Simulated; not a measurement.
**V_O in Al2O3 (R-3c) with several kinds of pseudopotentials**

Question: how much does the pseudopotential files change the (+1/0) level of V_O in Al2O3 (R-3c), and what does each choice cost? Model: a cell of 80 host atoms with 1 O taken out.

Method: plane-wave DFT; relaxations with PBEsol, then single points with PBEsol, on supercells at fixed charge in a uniform background.

Most raw output is cut from this account.

## (1) The starting structure

The cell holds 79 atoms: 32 Al and 47 O. Cell: a = 10.278 Å, b = 10.278 Å, c = 10.278 Å, α = 55.3°, β = 55.3°, γ = 55.3°. It derives from Al2O3 (space group R-3c). Nearest the centre at fractional (0.625, 0.278, 0.472): Al2 at 1.86 Å, Al41 at 1.86 Å, Al53 at 1.97 Å, Al52 at 1.97 Å, O16 at 2.53 Å, O79 at 2.53 Å, O18 at 2.62 Å, O57 at 2.62 Å. The cell carries charge +1.

Screening for the image-charge correction: ε∞ = (3.29, 3.29, 3.26), ε0 = (9.66, 9.66, 11.75), from a response run on this crystal (DFPT, PBEsol) at that run's own cell.

The cell's shortest repeat is 9.5 Å.

## (2) Relaxing both charge states, PBEsol

The study needs fixed structures, so each charge is relaxed once, at one point at (¼, ¼, ¼), from small random displacements that break the symmetry of the site.

qp1_M1.relax/input.yaml

```yaml
crystal:
  lattice:
    - [2.38665266, 1.37793456, 4.33762254]
    - [-2.38665266, 1.37793456, 4.33762254]
    - [0.0, -2.75586912, 4.33762254]
  atoms:
    - { symbol: Al, position: [0.647953, 0.647953, 0.647953] }
    - { symbol: Al, position: [0.852047, 0.852047, 0.852047] }
    - { symbol: Al, position: [0.147953, 0.147953, 0.147953] }
    - { symbol: Al, position: [0.352047, 0.352047, 0.352047] }
    - { symbol: O, position: [0.444168, 0.055832, 0.75] }
    - { symbol: O, position: [0.944168, 0.25, 0.555832] }
    - { symbol: O, position: [0.055832, 0.75, 0.444168] }
    - { symbol: O, position: [0.75, 0.444168, 0.055832] }
    - { symbol: O, position: [0.25, 0.555832, 0.944168] }
    - { symbol: O, position: [0.555832, 0.944168, 0.25] }
  supercell: [2, 2, 2]
  defects: [{ vacancy: 48 }]
total_charge: 1
basis:
  ecutwfc: 420
  xc_grid: 2
hamiltonian:
  xc: pbesol
  pseudopotentials: { kind: paw, paw: { folder: soft_1 }, xc_functional: pbe }
kpoints:
  mp_grid: { grid: [1, 1, 1], shift: [0.25, 0.25, 0.25] }
magnetization:
  spin_polarized: true
  initial_magnetization: 1
  spin_locking: { lock_magnetization: hard }
scf:
  occupations: { method: fixed }
  max_iter: 60
output:
  forces: true
  charged_corrections:
    epsilon: [3.29, 3.29, 3.26]
    static_epsilon: [9.66, 9.66, 11.75]
    defect_position: [0.625, 0.277916, 0.472084]
relax:
  f_tol: 0.015
  max_steps: 60
  random_displacement: { amplitude: 0.04, seed: 4647 }
checkpoint:
  write: "../qp1_M1.relax.run"
  compress: false
  write_wavefunctions: true
  write_every: 100000
```

Launch:

```console
> dft run input.yaml --threads 8 --pin off --max-ram 18841MiB --backend cpu --events-out ev --progress --plain --runs-dir out
```

Elapsed: 34 s, on 8 threads of Arm Neoverse V2, shared host; peak memory 2.3 GiB; 4.2 min of CPU time.

Relaxation path:

| step | energy less that of the first step (eV) | largest force component (eV/Å) |
| --- | --- | --- |
| 1 | 0.0000 | 2.5562 |
| 2 | -1.2894 | 1.1034 |
| 3 | -1.8087 | 0.0842 |
| 4 | -1.8109 | 0.0083 |
| 5 | -1.8109 | 0.0083 |

The atoms that moved most (Å, from the sites as typed, ahead of the random displacement, the mean shift of all atoms taken out):

| atom | dx | dy | dz | length |
| --- | --- | --- | --- | --- |
| Al2 | -0.091 | 0.010 | -0.064 | 0.112 |
| Al41 | 0.037 | 0.084 | 0.064 | 0.112 |
| Al53 | 0.046 | -0.062 | 0.067 | 0.102 |
| Al52 | 0.030 | -0.071 | -0.067 | 0.102 |
| O16 | 0.004 | 0.061 | -0.007 | 0.062 |
| O79 | -0.055 | 0.027 | 0.007 | 0.062 |
| O45 | -0.034 | -0.002 | 0.035 | 0.049 |
| O56 | 0.019 | 0.028 | -0.035 | 0.049 |

Neighbours of the ideal centre at the end:

| atom | distance (Å) |
| --- | --- |
| Al41 | 1.971 |
| Al2 | 1.975 |
| Al52 | 2.073 |
| Al53 | 2.075 |
| O79 | 2.464 |
| O16 | 2.467 |
| O57 | 2.597 |
| O18 | 2.599 |

| charge | moment set (μB) | steps | largest displacement (Å) | time |
| --- | --- | --- | --- | --- |
| 0 | 0 | 6 | 0.10 | 21 s |
| +1 | 1 | 5 | 0.11 | 34 s |

The relaxation ends 23 meV an atom lower than the displaced start, with a largest force component of 0.0083 eV/Å.

## (3) First setting: soft PAW, 420 eV

Total energies have another zero for each set of files, but a level against the valence top must not depend on them. The spread measures the error of the potentials and cutoffs, not that of the functional or the cell.

qp1_M1.fdefault/input.yaml

```yaml
crystal:
  checkpoint: "../qp1_M1.relax.run"
  host: checkpoint
total_charge: 1
basis:
  ecutwfc: 420
  xc_grid: 2
hamiltonian:
  xc: pbesol
  pseudopotentials: { kind: paw, paw: { folder: soft_1 }, xc_functional: pbe }
kpoints:
  mp_grid: { grid: [1, 1, 1], shift: [0.25, 0.25, 0.25] }
magnetization:
  spin_polarized: true
  initial_magnetization: 1
  spin_locking: { lock_magnetization: hard }
scf:
  occupations: { method: fixed }
  max_iter: 60
output:
  forces: true
  charged_corrections:
    epsilon: [3.29, 3.29, 3.26]
    static_epsilon: [9.66, 9.66, 11.75]
    defect_position: [0.625, 0.277916, 0.472084]
  eigenvalues: true
checkpoint:
  write: "../qp1_M1.fdefault.run"
  compress: false
  write_wavefunctions: false
  write_every: 100000
```

It took 13 s on 8 threads; peak memory 2.2 GiB; 98 s of CPU time.

Both charges and the host at this setting go to place-levels, which corrects for the image charge and aligns the potentials.

levels.fdefault.yaml

```yaml
host:
  run: host.fdefault.run
states: [q0.fdefault.run, qp1_M1.fdefault.run]
geometry_from:
  q0.fdefault.run: q0.relax.run
  qp1_M1.fdefault.run: qp1_M1.relax.run
  host.fdefault.run: host.relax.run
```

Launch:

```console
> dft place-levels levels.fdefault.yaml -- --threads 8 --pin off --max-ram 18841MiB
```

The job ended after 0.12 s (8 threads).

At this setting the gap is 6.036 eV and (+1/0) lies 2.741 eV above the valence top.

## (4) The other settings

In the defect's inputs only the studied keys change. One input of each further setting:

qp1_M1.fhard/input.yaml, as its differences from qp1_M1.fdefault/input.yaml of step 3:

```diff
@@ -5,3 +5,3 @@
 basis:
-  ecutwfc: 420
+  ecutwfc: 950
   xc_grid: 2
@@ -9,3 +9,3 @@
   xc: pbesol
-  pseudopotentials: { kind: paw, paw: { folder: soft_1 }, xc_functional: pbe }
+  pseudopotentials: { kind: paw, source: dft }
 kpoints:
@@ -27,3 +27,3 @@
 checkpoint:
-  write: "../qp1_M1.fdefault.run"
+  write: "../qp1_M1.fhard.run"
   compress: false
```

qp1_M1.fnc/input.yaml, as its differences from qp1_M1.fhard/input.yaml of step 4:

```diff
@@ -5,3 +5,3 @@
 basis:
-  ecutwfc: 950
+  ecutwfc: 1200
   xc_grid: 2
@@ -9,3 +9,3 @@
   xc: pbesol
-  pseudopotentials: { kind: paw, source: dft }
+  pseudopotentials: { kind: nc }
 kpoints:
@@ -27,3 +27,3 @@
 checkpoint:
-  write: "../qp1_M1.fhard.run"
+  write: "../qp1_M1.fnc.run"
   compress: false
```

## (5) Result against cost

Times of the states on 8 threads of Arm Neoverse V2, shared host; the host is run again at each setting:

| pseudopotential files | gap (eV) | (+1/0) above the valence top (eV) | under the conduction bottom (eV) | level less that at harder PAW, 950 eV (meV) | time, both charge states | time, host and placing | peak memory of a state (GiB) |
| --- | --- | --- | --- | --- | --- | --- | --- |
| soft PAW, 420 eV | 6.036 | 2.741 | 3.296 | 0 | 19 s | 1.4 s | 2.2 |
| harder PAW, 950 eV | 6.042 | 2.740 | 3.302 | 0 | 95 s | 5.1 s | 8.7 |
| norm-conserving, 1200 eV | 6.079 | 2.746 | 3.333 | 5 | 77 s | 5.6 s | 8.0 |

## (6) Summary of results

| Property | Result |
| --- | --- |
| (plus 1/0) level, soft PAW, 420 eV | 2.74 eV |
| (plus 1/0) level, harder PAW, 950 eV | 2.74 eV |
| (plus 1/0) level, norm-conserving, 1200 eV | 2.75 eV |

In words: Over the settings in the table the level spans 0.005 eV; soft PAW, 420 eV and norm-conserving, 1200 eV lie within 0.02 eV of the reference (harder PAW, 950 eV, 2.74 eV); soft PAW, 420 eV takes 20 % of its time for the two charge states. Only the charges 0 and +1 were run, each from one start, so (+1/0) need not be a change between stable states. Keep in mind: one k-point off the zone centre stands for the whole zone; PBEsol makes the gap too small and tends to spread out bound carriers.

[Logs are printed without paths, hosts, clocks, repeated set-up lines and the standing remarks that a program may print on its own settings, such as how far it seeks lower states.]

[Hosts, paths, dates, database ids (printed as entryN), source tags and the programs' standing remarks are cut or masked in the printed files.]

[Where a table of states has a column of steps, it counts the stored structures, which are thinned; the runs took as many ionic steps or more.]

[For some hosts the program warned that the k-mesh of the response run may be too coarse for force constants and the static dielectric constant; such warnings are not shown here.]
